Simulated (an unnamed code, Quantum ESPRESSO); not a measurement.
# KMgH3 (Pm-3m): what goes wrong in a phonon run

Wanted: the program's answer to mistakes in the inputs for KMgH3 (Pm-3m).

Main program and level: Quantum ESPRESSO 7.5; DFT LDA, scalar-relativistic, plane waves, GBRV ultrasoft pseudopotentials.

**1. Starting point**

Symmetry: Pm-3m, No. 221, cubic system. The conventional cell has a = 3.906 Å, b = 3.906 Å, c = 3.906 Å, α = 90.00°, β = 90.00°, γ = 90.00°. Nearest to K lie 12 H at 2.76 Å. Mg has 6 H at 1.95 Å nearest. H has 2 Mg at 1.95 Å and 8 H at 2.76 Å and 4 K at 2.76 Å nearest. Farther neighbours are not listed.

**2. Ground state**

Perturbation theory inherits every error of the wavefunctions, so the threshold is set near the limit of the arithmetic. With a gap, occupations are fixed, which also allows the response to an electric field.

scf.in

```
&CONTROL
  calculation = 'scf'
  prefix      = 'x'
  outdir      = './tmp'
  pseudo_dir  = './pseudo'
  tprnfor     = .true.
  tstress     = .true.
/
&SYSTEM
  ibrav       = 0
  nat         = 5
  ntyp        = 3
  ecutwfc     = 45.0
  ecutrho     = 270.0
  occupations = 'fixed'
  nbnd        = 13
/
&ELECTRONS
  conv_thr         = 1.0d-12
  mixing_beta      = 0.7
  electron_maxstep = 100
/
ATOMIC_SPECIES
 K      39.0983  K.upf
 Mg     24.3050  Mg.upf
 H       1.0080  H.upf
CELL_PARAMETERS angstrom
     3.905987419    0.000000000    0.000000000
     0.000000000    3.905987419    0.000000000
     0.000000000    0.000000000    3.905987419
ATOMIC_POSITIONS crystal
 K      0.000000000   0.000000000   0.000000000
 Mg     0.500000000   0.500000000   0.500000000
 H      0.000000000   0.500000000   0.500000000
 H      0.500000000   0.000000000   0.500000000
 H      0.500000000   0.500000000   0.000000000
K_POINTS automatic
 6 6 6 0 0 0
```

On the command line:

```
OMP_NUM_THREADS=1 mpirun -n 4 pw.x -nk 4 -in scf.in > scf.out
```

The program printed:

```text
[banners, grids, parts of the stress and lines that vanish by symmetry left out]
Program PWSCF v.7.5
     Message from routine setup:
     using ibrav=0 with symmetry is DISCOURAGED, use correct ibrav instead
[...]
kinetic-energy cutoff     =      45.0000  Ry
     charge density cutoff     =     270.0000  Ry
     scf convergence threshold =      1.0E-12
[...]
Exchange-correlation=  SLA  PZ   NOGX NOGC
                           (   1   1   0   0   0   0   0)
[...]
48 Sym. Ops., with inversion, found
[...]
number of k points=    20
[...]
End of self-consistent calculation
[...]
highest occupied, lowest unoccupied level (ev):     3.5808    5.9375
!    total energy              =    -185.59070026 Ry
[...]
convergence has been achieved in  15 iterations
[...]
atom    1 type  1   force =     0.00000000    0.00000000    0.00000000
     atom    2 type  2   force =     0.00000000    0.00000000    0.00000000
     atom    3 type  3   force =     0.00000000    0.00000000    0.00000000
     atom    4 type  3   force =     0.00000000    0.00000000    0.00000000
     atom    5 type  3   force =     0.00000000    0.00000000    0.00000000
     Total force =     0.000000     Total SCF correction =     0.000000
[...]
total   stress  (Ry/bohr**3)                   (kbar)     P=       -0.03
[...]
XML data file, charge density, pseudopotentials, collected wavefunctions

   JOB DONE.
```

Run time: 4.7 s. Hardware: 4 MPI ranks of Arm Neoverse V2, shared host; 19 s of CPU time.

This step gave:

```yaml
volume_per_atom: 11.92 Å³
pressure: -0.003000 GPa
gap_on_the_k_mesh: 2.357 eV
```

The cell stands at -0.0030 GPa, close enough for phonons.

**3. Phonons on a q mesh**

Linear response treats each wavevector in the unit cell, with no supercell; the 2×2×2 mesh fixes the range of the force constants to be had.

ph.in

```
phonons
&INPUTPH
  prefix = 'x'
  outdir = './tmp'
  fildyn = 'x.dyn'
  tr2_ph = 1.0d-18
  epsil  = .true.
  ldisp  = .true.
  nq1    = 2
  nq2    = 2
  nq3    = 2
/
```

On the command line:

```
OMP_NUM_THREADS=1 mpirun -n 4 ph.x -nk 4 -in ph.in > ph.out
```

The program printed:

```text
[banners, grids, parts of the stress and lines that vanish by symmetry left out]
[banner, memory and clock lines left out]
Program PHONON v.7.5

[...]
Exchange-correlation= PZ
                           (   1   1   0   0   0   0   0)
[...]
(   4 q-points):
[...]
kinetic-energy cut-off    =      45.0000  Ry
     charge density cut-off    =     270.0000  Ry
     convergence threshold     =      1.0E-18
[...]
Exchange-correlation= PZ
                           (   1   1   0   0   0   0   0)
[...]
q = (   0.0000000   0.0000000   0.0000000 )
     49 Sym.Ops. (with q -> -q+G )
     G cutoff =  372.6177  (  30095 G-vectors)     FFT grid: ( 40, 40, 40)
     G cutoff =  248.4118  (  16375 G-vectors)  smooth grid: ( 32, 32, 32)
     number of k points=    20
[...]
Mode symmetry, O_h (m-3m)  point group:
[...]
Dielectric constant
[...]
End of electric fields calculation
          Dielectric constant in cartesian axis
          (       3.808996964       0.000000000       0.000000000 )
          (       0.000000000       3.808996964       0.000000000 )
          (       0.000000000       0.000000000       3.808996964 )
          Effective charges (d Force / dE) in cartesian axis without acoustic sum rule applied (asr)
           atom    1  K     Mean Z*:        0.93969
      Ex  (        0.93969        0.00000        0.00000 )
      Ey  (        0.00000        0.93969        0.00000 )
      Ez  (        0.00000        0.00000        0.93969 )
           atom    2  Mg    Mean Z*:        1.83211
      Ex  (        1.83211        0.00000        0.00000 )
      Ey  (        0.00000        1.83211        0.00000 )
      Ez  (        0.00000        0.00000        1.83211 )
           atom    3  H     Mean Z*:       -0.92606
      Ex  (       -1.17635        0.00000        0.00000 )
      Ey  (        0.00000       -0.80092        0.00000 )
      Ez  (        0.00000        0.00000       -0.80092 )
           atom    4  H     Mean Z*:       -0.92606
      Ex  (       -0.80092        0.00000        0.00000 )
      Ey  (        0.00000       -1.17635        0.00000 )
      Ez  (        0.00000        0.00000       -0.80092 )
           atom    5  H     Mean Z*:       -0.92606
      Ex  (       -0.80092        0.00000        0.00000 )
      Ey  (        0.00000       -0.80092        0.00000 )
      Ez  (        0.00000        0.00000       -1.17635 )
          Effective charges Sum: Mean:       -0.00639
[...]
Effective charges (d Force / dE) in cartesian axis with asr applied:
           atom    1  K     Mean Z*:        0.94097
[...]
atom    2  Mg    Mean Z*:        1.83339
[...]
atom    3  H     Mean Z*:       -0.92479
[...]
atom    4  H     Mean Z*:       -0.92479
[...]
atom    5  H     Mean Z*:       -0.92479
[...]
Representation #   1 modes #   1   2   3
[...]
End of self-consistent calculation
     Convergence has been achieved
     Representation #   2 modes #   4   5   6
[...]
End of self-consistent calculation
     Convergence has been achieved
     Representation #   3 modes #   7   8   9
[...]
End of self-consistent calculation
     Convergence has been achieved
     Representation #   4 modes #  10  11  12
[...]
End of self-consistent calculation
     Convergence has been achieved
[...]
Convergence has been achieved
[...]
Dielectric constant in cartesian axis
          (       3.808996964       0.000000000       0.000000000 )
          (       0.000000000       3.808996964       0.000000000 )
          (       0.000000000       0.000000000       3.808996964 )
          Effective charges (d Force / dE) in cartesian axis without acoustic sum rule applied (asr)
           atom    1  K     Mean Z*:        0.93969
      Ex  (        0.93969        0.00000        0.00000 )
      Ey  (        0.00000        0.93969        0.00000 )
      Ez  (        0.00000        0.00000        0.93969 )
           atom    2  Mg    Mean Z*:        1.83211
      Ex  (        1.83211        0.00000        0.00000 )
      Ey  (        0.00000        1.83211        0.00000 )
      Ez  (        0.00000        0.00000        1.83211 )
           atom    3  H     Mean Z*:       -0.92606
      Ex  (       -1.17635        0.00000        0.00000 )
      Ey  (        0.00000       -0.80092        0.00000 )
      Ez  (        0.00000        0.00000       -0.80092 )
           atom    4  H     Mean Z*:       -0.92606
      Ex  (       -0.80092        0.00000        0.00000 )
      Ey  (        0.00000       -1.17635        0.00000 )
      Ez  (        0.00000        0.00000       -0.80092 )
           atom    5  H     Mean Z*:       -0.92606
      Ex  (       -0.80092        0.00000        0.00000 )
      Ey  (        0.00000       -0.80092        0.00000 )
      Ez  (        0.00000        0.00000       -1.17635 )
          Effective charges Sum: Mean:       -0.00639
[...]
Effective charges (d Force / dE) in cartesian axis with asr applied:
           atom    1  K     Mean Z*:        0.94097
[...]
atom    2  Mg    Mean Z*:        1.83339
[...]
atom    3  H     Mean Z*:       -0.92479
[...]
atom    4  H     Mean Z*:       -0.92479
[...]
atom    5  H     Mean Z*:       -0.92479
[...]
Effective charges (d P / du) in cartesian axis
[...]
q = (    0.000000000   0.000000000   0.000000000 )
[...]
freq (    1) =      -0.372037 [THz] =     -12.409804 [cm-1]
     freq (    2) =      -0.372037 [THz] =     -12.409804 [cm-1]
     freq (    3) =      -0.372037 [THz] =     -12.409804 [cm-1]
     freq (    4) =       5.925503 [THz] =     197.653500 [cm-1]
     freq (    5) =       5.925503 [THz] =     197.653500 [cm-1]
     freq (    6) =       5.925503 [THz] =     197.653500 [cm-1]
     freq (    7) =      17.969460 [THz] =     599.396676 [cm-1]
     freq (    8) =      17.969460 [THz] =     599.396676 [cm-1]
     freq (    9) =      17.969460 [THz] =     599.396676 [cm-1]
     freq (   10) =      19.202496 [THz] =     640.526322 [cm-1]
     freq (   11) =      19.202496 [THz] =     640.526322 [cm-1]
     freq (   12) =      19.202496 [THz] =     640.526322 [cm-1]
     freq (   13) =      38.424220 [THz] =    1281.694033 [cm-1]
     freq (   14) =      38.424220 [THz] =    1281.694033 [cm-1]
[...]
Mode symmetry, O_h (m-3m)  point group:
     freq (   1-   3) =        -12.4  [cm-1]   --> T_1u G_15  G_4- I
     freq (   4-   6) =        197.7  [cm-1]   --> T_1u G_15  G_4- I
     freq (   7-   9) =        599.4  [cm-1]   --> T_1u G_15  G_4- I
     freq (  10-  12) =        640.5  [cm-1]   --> T_2u G_25  G_5-
     freq (  13-  15) =       1281.7  [cm-1]   --> T_1u G_15  G_4- I
[...]
Mode symmetry, D_4h(4/mmm) point group:
[...]
Representation #   1 mode #   1
[...]
Convergence has been achieved
     Representation #   2 mode #   2
[...]
Convergence has been achieved
     Representation #   3 mode #   3
[...]
Convergence has been achieved
     Representation #   4 modes #   4   5
[...]
Convergence has been achieved
     Representation #   5 modes #   6   7
[...]
Convergence has been achieved
     Representation #   6 modes #   8   9
[...]
Convergence has been achieved
     Representation #   7 mode #  10
[...]
Convergence has been achieved
[...]
Convergence has been achieved
     Representation #   9 modes #  12  13
[...]
Convergence has been achieved
[...]
q = (    0.000000000   0.000000000  -0.500000000 )
[...]
Mode symmetry, D_4h(4/mmm) point group:
     freq (   1-   2) =        131.4  [cm-1]   --> E_u  X_5' M_5'
     freq (   3-   3) =        163.8  [cm-1]   --> A_2u X_4' M_4'
     freq (   4-   5) =        183.4  [cm-1]   --> E_g  X_5  M_5
     freq (   6-   6) =        261.6  [cm-1]   --> A_1g X_1  M_1
     freq (   7-   8) =        635.8  [cm-1]   --> E_g  X_5  M_5
     freq (   9-  10) =        649.0  [cm-1]   --> E_u  X_5' M_5'
     freq (  11-  11) =        678.6  [cm-1]   --> B_1g X_2  M_2
     freq (  12-  12) =        847.8  [cm-1]   --> A_1g X_1  M_1
     freq (  13-  14) =       1274.5  [cm-1]   --> E_g  X_5  M_5
     freq (  15-  15) =       1365.9  [cm-1]   --> A_2u X_4' M_4'
[...]
Mode symmetry, D_4h(4/mmm) point group:
[...]
Representation #   8 mode #   9
[...]
Convergence has been achieved
     Representation #  11 modes #  14  15
[...]
Convergence has been achieved
[...]
q = (    0.000000000  -0.500000000  -0.500000000 )
[...]
Mode symmetry, D_4h(4/mmm) point group:
     freq (   1-   1) =        128.2  [cm-1]   --> A_2u X_4' M_4'
     freq (   2-   3) =        131.8  [cm-1]   --> E_u  X_5' M_5'
     freq (   4-   4) =        206.9  [cm-1]   --> B_1u X_2' M_2'
     freq (   5-   6) =        291.9  [cm-1]   --> E_u  X_5' M_5'
     freq (   7-   7) =        440.4  [cm-1]   --> B_1g X_2  M_2
     freq (   8-   9) =        673.6  [cm-1]   --> E_g  X_5  M_5
     freq (  10-  11) =        711.5  [cm-1]   --> E_u  X_5' M_5'
     freq (  12-  12) =        844.0  [cm-1]   --> A_1g X_1  M_1
     freq (  13-  13) =       1106.5  [cm-1]   --> A_2g X_4  M_4
     freq (  14-  14) =       1270.8  [cm-1]   --> B_1u X_2' M_2'
     freq (  15-  15) =       1428.2  [cm-1]   --> B_2g X_3  M_3
[...]
Mode symmetry, O_h (m-3m)  point group:
[...]
Convergence has been achieved
     Representation #   2 mode #   4
[...]
Convergence has been achieved
     Representation #   3 modes #   5   6
[...]
Convergence has been achieved
[...]
Convergence has been achieved
     Representation #   5 modes #  10  11  12
[...]
End of self-consistent calculation
     Convergence has been achieved
     Representation #   6 modes #  13  14  15
[...]
End of self-consistent calculation
     Convergence has been achieved
[...]
q = (   -0.500000000  -0.500000000  -0.500000000 )
[...]
freq (    8) =      12.119967 [THz] =     404.278573 [cm-1]
     freq (    9) =      12.119967 [THz] =     404.278573 [cm-1]
     freq (   10) =      24.076561 [THz] =     803.107623 [cm-1]
     freq (   11) =      24.076561 [THz] =     803.107623 [cm-1]
     freq (   12) =      24.076561 [THz] =     803.107623 [cm-1]
     freq (   13) =      33.676113 [THz] =    1123.314206 [cm-1]
     freq (   14) =      33.676113 [THz] =    1123.314206 [cm-1]
     freq (   15) =      44.051884 [THz] =    1469.412697 [cm-1]
[...]
Mode symmetry, O_h (m-3m)  point group:
     freq (   1-   3) =        149.7  [cm-1]   --> T_1u G_15  G_4-
     freq (   4-   6) =        310.0  [cm-1]   --> T_2g G_25' G_5+
     freq (   7-   9) =        404.3  [cm-1]   --> T_2u G_25  G_5-
     freq (  10-  12) =        803.1  [cm-1]   --> T_1u G_15  G_4-
     freq (  13-  14) =       1123.3  [cm-1]   --> E_u  G_12' G_3-
     freq (  15-  15) =       1469.4  [cm-1]   --> A_2u G_2'  G_2-
```

Wall time 7.9 min (4 MPI ranks); 32 min of CPU time.

Numbers from this step:

- miss of the charge sum rule: 0.006390 e
- largest acoustic frequency at the zone centre before the sum rule: -12.41 cm⁻¹
- highest optical zone-centre mode (no LO-TO term): 1282 cm⁻¹
- lowest optical zone-centre mode: 197.7 cm⁻¹
- mean high-frequency dielectric constant: 3.809
- largest Born charge in size (third of the trace): 1.832 e
- lowest mode on the q mesh (acoustic ones at the zone centre apart): 128.2 cm⁻¹

Frequencies (cm⁻¹) at each irreducible wavevector; negative means imaginary. Frequencies by wavevector:

| q (fractions) | star | mode 1 | mode 2 | mode 3 | mode 4 | mode 13 | mode 14 | mode 15 |
| --- | --- | --- | --- | --- | --- | --- | --- | --- |
| 0 0 0 | 1 | -12.41 | -12.41 | -12.41 | 197.7 | 1282 | 1282 | 1282 |
| 0 0 -0.5 | 3 | 131.4 | 131.4 | 163.8 | 183.4 | 1275 | 1275 | 1366 |
| 0 -0.5 -0.5 | 3 | 128.2 | 131.8 | 131.8 | 206.8 | 1106 | 1271 | 1428 |
| -0.5 -0.5 -0.5 | 1 | 149.7 | 149.7 | 149.7 | 310 | 1123 | 1123 | 1469 |

Born charge (rows field, columns displacement), before the sum rule (e), principal values of the symmetric part by kind of site:

| atom | atoms with these values | low | middle | high | mean |
| --- | --- | --- | --- | --- | --- |
| K1 | 1 | 0.94 | 0.94 | 0.94 | 0.94 |
| Mg2 | 1 | 1.83 | 1.83 | 1.83 | 1.83 |
| H3 | 3 | -1.18 | -0.80 | -0.80 | -0.93 |

In full for K1:

```
0.94 0.00 0.00
0.00 0.94 0.00
0.00 0.00 0.94
```

High-frequency dielectric tensor:

```
3.81 0.00 0.00
0.00 3.81 0.00
0.00 0.00 3.81
```

The acoustic modes at Γ come out as far as 12.4 cm⁻¹ from zero, where they should vanish, a sizeable error of basis and grid; the Born charges miss their sum rule by 0.0064 e, which is good.

**4. Zone-centre response: a prefix that no ground state has**

It starts from a fresh copy of the ground state of step 2.

ph.in

```
phonons
&INPUTPH
  prefix = 'y'
  outdir = './tmp'
  fildyn = 'b.dyn'
  tr2_ph = 1.0d-18
  epsil  = .true.
/
0.000000000000 0.000000000000 0.000000000000
```

The program printed:

```text
[banner, memory and clock lines left out]
Program PHONON v.7.5

     ./tmp/y.save/
     Message from routine qexsd_readschema :
     xml data file ./tmp/y.save/data-file-schema.xml not found

 %%%%%%%%%%%%%%%%%%%%%%%%%%%%%%%%%%%%%%%%%%%%%%%%%%%%%%%%%%%%%%%%%%%%%%%%%%%%%%
     Error in routine read_xml_file (1):
     fatal error reading xml file
 %%%%%%%%%%%%%%%%%%%%%%%%%%%%%%%%%%%%%%%%%%%%%%%%%%%%%%%%%%%%%%%%%%%%%%%%%%%%%%

     stopping ...
```

The job ended after 0.5 s (4 MPI ranks).

The program refused the input: “Error in routine read_xml_file (1): fatal error reading xml file”.

The fault: a prefix that no ground state has.

prefix and outdir have to be those of the pw.x run.

**5. Zone-centre response: too few response iterations**

It starts from a fresh copy of the ground state of step 2.

ph.in

```
phonons
&INPUTPH
  prefix   = 'x'
  outdir   = './tmp'
  fildyn   = 'b.dyn'
  tr2_ph   = 1.0d-18
  epsil    = .true.
  niter_ph = 3
/
0.000000000000 0.000000000000 0.000000000000
```

The program printed:

```text
[banners, grids, parts of the stress and lines that vanish by symmetry left out]
[banner, memory and clock lines left out]
Program PHONON v.7.5

[...]
Exchange-correlation= PZ
                           (   1   1   0   0   0   0   0)
[...]
kinetic-energy cut-off    =      45.0000  Ry
     charge density cut-off    =     270.0000  Ry
     convergence threshold     =      1.0E-18
[...]
Exchange-correlation= PZ
                           (   1   1   0   0   0   0   0)
[...]
q = (   0.0000000   0.0000000   0.0000000 )
     49 Sym.Ops. (with q -> -q+G )
     G cutoff =  372.6177  (  30095 G-vectors)     FFT grid: ( 40, 40, 40)
     G cutoff =  248.4118  (  16375 G-vectors)  smooth grid: ( 32, 32, 32)
     number of k points=    20
[...]
Mode symmetry, O_h (m-3m)  point group:
[...]
Dielectric constant
[...]
End of electric fields calculation
```

Wall time 13 s (4 MPI ranks).

The run ended with an error.

The fault: too few response iterations.

The loop was cut before tr2_ph was met; niter_ph has to be raised, or the run recovered.

**6. What came out**

* A prefix that no ground state has (ph.x): refused: Error in routine read_xml_file (1): fatal error reading xml file
* Too few response iterations (ph.x): stopped with an error

An error message ends the chain for a prefix that no ground state has. With too few response iterations the run ends without a converged result.

[Host names and launcher messages were left out of these logs when they were recorded.]

[Logs are printed without paths, hosts, clocks, repeated set-up lines and the standing remarks that a program may print on its own settings, such as how far it seeks lower states.]

[Hosts, paths, dates, database ids (printed as entryN), source tags and the programs' standing remarks are cut or masked in the printed files.]
